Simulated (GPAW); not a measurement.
# Cost against accuracy in the optics of BaTiO3

How far do the settings move the optical read-outs of BaTiO3? The cell comes from an older database entry, whose edges can differ from later determinations, mostly by under a per cent.

Main program and level: GPAW 26.7.0; DFT, LDA, plane-wave PAW (GPAW data sets), scalar-relativistic, RPA, optical limit.

The database entry behind the starting cell differs from later determinations by our own check (c/a about 0.6 % short), so it need not match the best structure at ambient conditions.

## Step 1: Starting point

It takes space group P4mm (No. 99, tetragonal). The conventional cell has a = 4.000 Å, b = 4.000 Å, c = 4.018 Å, α = 90.00°, β = 90.00°, γ = 90.00°. Nearest to Ba lie 12 O at 2.79 to 2.88 Å. Nearest to Ti lie 6 O at 1.89 to 2.13 Å. Nearest to O lie 2 Ti at 2.00 Å and 4 Ba at 2.79 to 2.88 Å. Nearest to O lie 2 Ti at 1.89 to 2.13 Å and 4 Ba at 2.83 Å. Farther neighbours and most contacts between anions are not listed.

Structure file:

```cif
data_structure
_symmetry_space_group_name_H-M 'P 1'
_symmetry_Int_Tables_number 1
_cell_length_a 3.9998
_cell_length_b 3.9998
_cell_length_c 4.0180
_cell_angle_alpha 90.000
_cell_angle_beta 90.000
_cell_angle_gamma 90.000
_cell_volume 64.28
loop_
_atom_site_label
_atom_site_type_symbol
_atom_site_fract_x
_atom_site_fract_y
_atom_site_fract_z
_atom_site_occupancy
Ba1 Ba 0.00000 0.00000 0.00000 1
Ti2 Ti 0.50000 0.50000 0.49000 1
O3 O 0.00000 0.50000 0.51700 1
O4 O 0.50000 0.00000 0.51700 1
O5 O 0.50000 0.50000 0.01900 1
```

## Step 2: Bands for the response

The response needs many more empty bands than the density does.

This step: DFT, LDA, plane-wave PAW (GPAW data sets), scalar-relativistic, bands at fixed density (GPAW 26.7.0).

File nscf.py:

```python
from ase.dft.bandgap import bandgap
from gpaw import GPAW, FermiDirac

calc = GPAW('gs.gpw').fixed_density(kpts={'size': (8, 8, 8), 'gamma': True}, nbands=74, convergence={'bands': 68},
                                    occupations=FermiDirac(0.001), txt='nscf.txt')
print('gap (eV)', bandgap(calc, output=None)[0])
print('direct gap (eV)', bandgap(calc, direct=True, output=None)[0])
print('top band over the Fermi level (eV)', min(calc.get_eigenvalues(kpt=k)[67] for k in range(len(calc.get_ibz_k_points()))) - calc.get_fermi_level())
calc.write('full.gpw', mode='all')
```

The run is started by

```sh
$ OMP_NUM_THREADS=1 python nscf.py
```

Numbers of over 12 decimals in the logs are rounded to 6 here.

What it wrote:

```text
Diagonalizing LCAO Hamiltonian
Converting LCAO to pw mode
convergence criteria:
- Maximum integral of absolute [eigenst]ate change: 4e-08 eV^2 / valence electron
maximum number of iterations: 150

SCF iterations
|iter     |      energy | eigst |  dens |
|iter:   1||             | +3.53 |       |
|iter:   2||             | +2.37 |       |
|iter:   3||             | +1.30 |       |
[...]
|iter:  17||             | -6.81 |       |
|iter:  18||             | -7.24 |       |
|iter:  19||             | -7.60c|       |
SCF steps: 19
  __  _  _
 | _ |_)|_||  |
 |__||  | ||/\| - 26.7.0

Versions:
  Python: 3.12.14
  ASE:    3.29.0
  Numpy:  2.5.5
  Scipy:  1.18.1
  Libxc:  7.0.0

Input parameters:
  mode=PW(ecut=500.0),
  convergence={'bands': 68},
  gpts=array([21, 21, 21]),
  kpts=MonkhorstPack(size=(8, 8, 8), gamma=True),
  maxiter=150,
  nbands=74,
  occupations=Occupations(name='fermi-dirac', width=0.001, fixmagmom=False),
  parallel={},
  xc=XC(name='LDA')

--- standard output ---
gap (eV) 1.722866
direct gap (eV) 2.002458
top band over the Fermi level (eV) 37.677172
```

Run time: 4.3 min. Hardware: 1 thread of Arm Neoverse V2, shared host; peak memory 0.34 GiB.

This step gave:

```
gap on the k-mesh      : 1.723 eV
direct gap on the mesh : 2.002 eV
```

## Step 3: Dielectric function, RPA

Local fields let the induced charge screen the field inside the cell, which as a rule lowers ε, most along directions where the density is uneven.

This step: DFT, LDA, plane-wave PAW (GPAW data sets), scalar-relativistic, RPA, optical limit (GPAW 26.7.0).

File df.py:

```python
from gpaw.response.df import DielectricFunction

df = DielectricFunction('full.gpw', frequencies={'type': 'nonlinear', 'domega0': 0.03, 'omega2': 8},
                        ecut=50,
                        eta=0.15,
                        nbands=68,
                        txt='df.txt')
for direction in ['x', 'z']:
    df.get_dielectric_function(xc='RPA', direction=direction, filename=f'df_{direction}.csv')
```

The run is started by

```sh
$ OMP_NUM_THREADS=1 python df.py
```

What it wrote:

```text
Using integrator: PointIntegrator
NonLinearFrequencyDescriptor(from 0.000 to 99.342 eV, 540 points)
Nonperiodic BCs:  [False False False]
Using integrator: PointIntegrator
NonLinearFrequencyDescriptor(from 0.000 to 99.342 eV, 540 points)
Nonperiodic BCs:  [False False False]

Calculating chi0 body with:
    Ground state adapter containing:
    Number of spins: 1
    Number of kpoints: 512
    Number of irreducible kpoints: 75
    Number of completely occupied states: 20
    Number of partially occupied states: 20

    Linear response parametrization:
    q_c: [0.0, 0.0, 0.0]
[...]
Calculating chi0 optical extensions with:
    Ground state adapter containing:
    Number of spins: 1
    Number of kpoints: 512
    Number of irreducible kpoints: 75
    Number of completely occupied states: 20
    Number of partially occupied states: 20

    Linear response parametrization:
    Number of frequency points: 540
    Planewave cutoff: 50.0
    Number of bands: 68
    Number of planewaves: 57
    Broadening (eta): 0.15
Integrating chi0 head and wings.

Symmetries of q_c:
    Direct symmetries (Uq -> q): 8
    Indirect symmetries (TUq -> q): 8
In total 16 allowed symmetries.

75 groups of equivalent kpoints. 85.3515625% reduction.

Integral kind: spectral function wings
```

Wall time 30 s (1 thread); peak memory 0.37 GiB.

Numbers from this step:

* electronic dielectric constant ε∞, mean over x, y and z (by symmetry where fewer were run): 6.049
* main peak of Im epsilon, first axis: 4.048 eV

The Im ε has structure finer than the step of the table below, so its rows give means over 0.5 eV, whole bins alone (the curve runs from 0 to 14.0 eV). Peaks (eV: height): E ∥ x 4.07: 7.42, 7.27: 4.93; E ∥ z 4.02: 6.44, 7.27: 5.49, 9.02: 5.15.

Values under the direct gap are tails of Lorentzian lines. Im ε against photon energy; means over each step:

| photon energy (eV) | E ∥ x | E ∥ z |
| --- | --- | --- |
| 0.5 | 0.0370 | 0.0265 |
| 1.0 | 0.0865 | 0.0593 |
| 1.5 | 0.187 | 0.111 |
| 2.0 | 0.638 | 0.253 |
| 2.5 | 1.88 | 0.854 |
| 3.0 | 3.46 | 2.03 |
| 3.5 | 4.98 | 4.01 |
| 4.0 | 6.83 | 5.96 |
| 4.5 | 5.52 | 5.54 |
| 5.0 | 3.71 | 4.15 |
| 5.5 | 2.88 | 3.35 |
| 6.0 | 3.04 | 3.23 |
| 6.5 | 3.40 | 3.71 |
| 7.0 | 4.42 | 4.66 |
| 7.5 | 4.47 | 5.02 |
| 8.0 | 4.08 | 4.40 |
| 8.5 | 4.46 | 4.74 |
| 9.0 | 4.52 | 4.84 |
| 9.5 | 3.73 | 3.87 |
| 10.0 | 3.69 | 3.66 |
| 10.5 | 3.55 | 3.42 |
| 11.0 | 2.68 | 2.64 |
| 11.5 | 2.41 | 2.37 |
| 12.0 | 1.80 | 1.83 |
| 12.5 | 1.31 | 1.32 |
| 13.0 | 0.965 | 0.971 |
| 13.5 | 0.860 | 0.896 |

## Step 4: Scissors of 0.4 eV

The gap is opened by hand; the transitions move up and the static response falls.

Changes to df.py since step 3:

```diff
@@ -6,2 +6,3 @@
                         nbands=68,
+                        eshift=0.4,
                         txt='df.txt')
```

The run is started by

```sh
$ OMP_NUM_THREADS=1 python df.py
```

What it wrote:

```text
Using integrator: PointIntegrator
NonLinearFrequencyDescriptor(from 0.000 to 99.342 eV, 540 points)
Nonperiodic BCs:  [False False False]
Using integrator: PointIntegrator
NonLinearFrequencyDescriptor(from 0.000 to 99.342 eV, 540 points)
Nonperiodic BCs:  [False False False]

Calculating chi0 body with:
    Ground state adapter containing:
    Number of spins: 1
    Number of kpoints: 512
    Number of irreducible kpoints: 75
    Number of completely occupied states: 20
    Number of partially occupied states: 20

    Linear response parametrization:
    q_c: [0.0, 0.0, 0.0]
[...]
Calculating chi0 optical extensions with:
    Ground state adapter containing:
    Number of spins: 1
    Number of kpoints: 512
    Number of irreducible kpoints: 75
    Number of completely occupied states: 20
    Number of partially occupied states: 20

    Linear response parametrization:
    Number of frequency points: 540
    Planewave cutoff: 50.0
    Number of bands: 68
    Number of planewaves: 57
    Broadening (eta): 0.15
Integrating chi0 head and wings.

Symmetries of q_c:
    Direct symmetries (Uq -> q): 8
    Indirect symmetries (TUq -> q): 8
In total 16 allowed symmetries.

75 groups of equivalent kpoints. 85.3515625% reduction.

Integral kind: spectral function wings
```

Wall time 30 s (1 thread); peak memory 0.37 GiB.

This step gave:

| Item | Value |
| --- | --- |
| electronic dielectric constant ε∞, mean over x, y and z (by symmetry where fewer were run) | 5.721 |
| main peak of Im epsilon, first axis | 4.448 eV |

The runs together, line E ∥ x. Im ε, E ∥ x against photon energy; read off at these points:

```csv
photon energy (eV),base run,scissors of 0.4 eV
0.00,0,0
0.50,0.0365,0.0264
1.00,0.0849,0.0587
1.50,0.178,0.108
2.00,0.640,0.220
2.50,1.90,0.810
3.00,3.52,2.26
3.50,5.24,3.70
4.00,7.33,5.05
4.07,7.42,5.06
4.50,5.51,7.35
5.00,3.72,4.83
5.50,2.81,3.68
6.00,3.21,2.78
6.50,3.34,3.23
7.00,4.46,3.47
7.27,4.93,4.19
7.50,4.51,4.59
7.67,4.03,4.93
8.00,3.95,4.22
8.50,4.41,4.21
9.00,4.70,4.38
9.50,3.64,4.52
10.00,3.67,3.71
10.50,3.76,3.58
11.00,2.64,3.37
11.50,2.34,2.65
12.00,1.77,2.33
12.50,1.33,1.64
13.00,0.960,1.23
13.50,0.824,0.920
```

ε∞ goes from 6.05 to 5.72 and the main peak goes from 4.05 to 4.45 eV, at about the same cost with the bands' step included (this step alone took 30 s, against 30 s).

The most distinct maxima of the Im ε, E ∥ x (base run) lie at 4.07 and 7.27 eV, the highest at 4.07 eV. 

## Step 5: Scissors of 0.8 eV

Changes to df.py since step 4:

```diff
@@ -6,3 +6,3 @@
                         nbands=68,
-                        eshift=0.4,
+                        eshift=0.8,
                         txt='df.txt')
```

The run is started by

```sh
$ OMP_NUM_THREADS=1 python df.py
```

What it wrote:

```text
Using integrator: PointIntegrator
NonLinearFrequencyDescriptor(from 0.000 to 99.342 eV, 540 points)
Nonperiodic BCs:  [False False False]
Using integrator: PointIntegrator
NonLinearFrequencyDescriptor(from 0.000 to 99.342 eV, 540 points)
Nonperiodic BCs:  [False False False]

Calculating chi0 body with:
    Ground state adapter containing:
    Number of spins: 1
    Number of kpoints: 512
    Number of irreducible kpoints: 75
    Number of completely occupied states: 20
    Number of partially occupied states: 20

    Linear response parametrization:
    q_c: [0.0, 0.0, 0.0]
[...]
Calculating chi0 optical extensions with:
    Ground state adapter containing:
    Number of spins: 1
    Number of kpoints: 512
    Number of irreducible kpoints: 75
    Number of completely occupied states: 20
    Number of partially occupied states: 20

    Linear response parametrization:
    Number of frequency points: 540
    Planewave cutoff: 50.0
    Number of bands: 68
    Number of planewaves: 57
    Broadening (eta): 0.15
Integrating chi0 head and wings.

Symmetries of q_c:
    Direct symmetries (Uq -> q): 8
    Indirect symmetries (TUq -> q): 8
In total 16 allowed symmetries.

75 groups of equivalent kpoints. 85.3515625% reduction.

Integral kind: spectral function wings
```

It took 30 s on 1 thread; peak memory 0.37 GiB.

Read-outs, printed or worked out from the files:

* electronic dielectric constant ε∞, mean over x, y and z (by symmetry where fewer were run): 5.443
* main peak of Im epsilon, first axis: 4.849 eV

The runs together, line E ∥ x. The Im ε, E ∥ x by photon energy; read off at these points:

```
photon energy (eV)  base run  scissors of 0.8 eV
              0.00         0                   0
              0.50    0.0365              0.0199
              1.00    0.0849              0.0432
              1.50     0.178              0.0752
              2.00     0.640               0.130
              2.50      1.90               0.274
              3.00      3.52               0.957
              3.50      5.24                2.65
              4.00      7.33                3.92
              4.07      7.42                4.23
              4.50      5.51                5.16
              4.84      3.82                7.44
              5.00      3.72                7.10
              5.50      2.81                4.31
              6.00      3.21                3.51
              6.50      3.34                2.67
              7.00      4.46                3.20
              7.27      4.93                3.33
              7.50      4.51                3.68
              8.00      3.95                4.81
              8.09      4.17                4.93
              8.50      4.41                3.96
              9.00      4.70                4.53
              9.50      3.64                4.41
             10.00      3.67                4.14
             10.50      3.76                3.79
             11.00      2.64                3.58
             11.50      2.34                3.04
             12.00      1.77                2.66
             12.50      1.33                2.32
             13.00     0.960                1.53
             13.50     0.824                1.13
```

ε∞ goes from 6.05 to 5.44 and the main peak goes from 4.05 to 4.85 eV, at about the same cost with the bands' step included (this step alone took 30 s, against 30 s).

The most distinct maxima of the Im ε, E ∥ x (base run) lie at 4.07 and 7.27 eV, the highest at 4.07 eV. 

## Step 6: Scissors of 1.2 eV

A scissors shift moves all empty bands up rigidly, as a cheap stand-in for the quasiparticle correction.

Changes to df.py since step 5:

```diff
@@ -6,3 +6,3 @@
                         nbands=68,
-                        eshift=0.8,
+                        eshift=1.2,
                         txt='df.txt')
```

The run is started by

```sh
$ OMP_NUM_THREADS=1 python df.py
```

What it wrote:

```text
Using integrator: PointIntegrator
NonLinearFrequencyDescriptor(from 0.000 to 99.342 eV, 540 points)
Nonperiodic BCs:  [False False False]
Using integrator: PointIntegrator
NonLinearFrequencyDescriptor(from 0.000 to 99.342 eV, 540 points)
Nonperiodic BCs:  [False False False]

Calculating chi0 body with:
    Ground state adapter containing:
    Number of spins: 1
    Number of kpoints: 512
    Number of irreducible kpoints: 75
    Number of completely occupied states: 20
    Number of partially occupied states: 20

    Linear response parametrization:
    q_c: [0.0, 0.0, 0.0]
[...]
Calculating chi0 optical extensions with:
    Ground state adapter containing:
    Number of spins: 1
    Number of kpoints: 512
    Number of irreducible kpoints: 75
    Number of completely occupied states: 20
    Number of partially occupied states: 20

    Linear response parametrization:
    Number of frequency points: 540
    Planewave cutoff: 50.0
    Number of bands: 68
    Number of planewaves: 57
    Broadening (eta): 0.15
Integrating chi0 head and wings.

Symmetries of q_c:
    Direct symmetries (Uq -> q): 8
    Indirect symmetries (TUq -> q): 8
In total 16 allowed symmetries.

75 groups of equivalent kpoints. 85.3515625% reduction.

Integral kind: spectral function wings
```

It took 30 s on 1 thread; peak memory 0.37 GiB.

Numbers from this step:

| Quantity | Value |
| --- | --- |
| electronic dielectric constant ε∞, mean over x, y and z (by symmetry where fewer were run) | 5.202 |
| main peak of Im epsilon, first axis | 5.250 eV |

The runs together, line E ∥ x. Table of Im ε, E ∥ x by photon energy; read off at these points:

```
photon energy (eV)  base run  scissors of 1.2 eV
              0.00         0                   0
              0.50    0.0365              0.0155
              1.00    0.0849              0.0331
              1.50     0.178              0.0557
              2.00     0.640              0.0892
              2.50      1.90               0.151
              3.00      3.52               0.352
              3.50      5.24                1.18
              4.00      7.33                2.99
              4.07      7.42                3.16
              4.50      5.51                4.43
              5.00      3.72                5.80
              5.27      3.27                7.44
              5.50      2.81                6.80
              6.00      3.21                3.97
              6.50      3.34                3.18
              7.00      4.46                2.66
              7.27      4.93                3.25
              7.50      4.51                3.23
              8.00      3.95                3.95
              8.50      4.41                4.92
              9.00      4.70                3.84
              9.50      3.64                4.61
             10.00      3.67                4.58
             10.50      3.76                3.82
             11.00      2.64                3.83
             11.50      2.34                3.71
             12.00      1.77                2.78
             12.50      1.33                2.62
             13.00     0.960                2.15
             13.50     0.824                1.45
```

ε∞ goes from 6.05 to 5.20 and the main peak goes from 4.05 to 5.25 eV, at about the same cost with the bands' step included (this step alone took 30 s, against 30 s).

(Part 1 of 2 ends here.)

[Machine, clock and banner lines and Python warnings are left out of the logs.]

[Logs are printed without paths, hosts, clocks, repeated set-up lines and the standing remarks that a program may print on its own settings, such as how far it seeks lower states.]

[Hosts, paths, dates, database ids (printed as entryN), source tags and the programs' standing remarks are cut or masked in the printed files.]
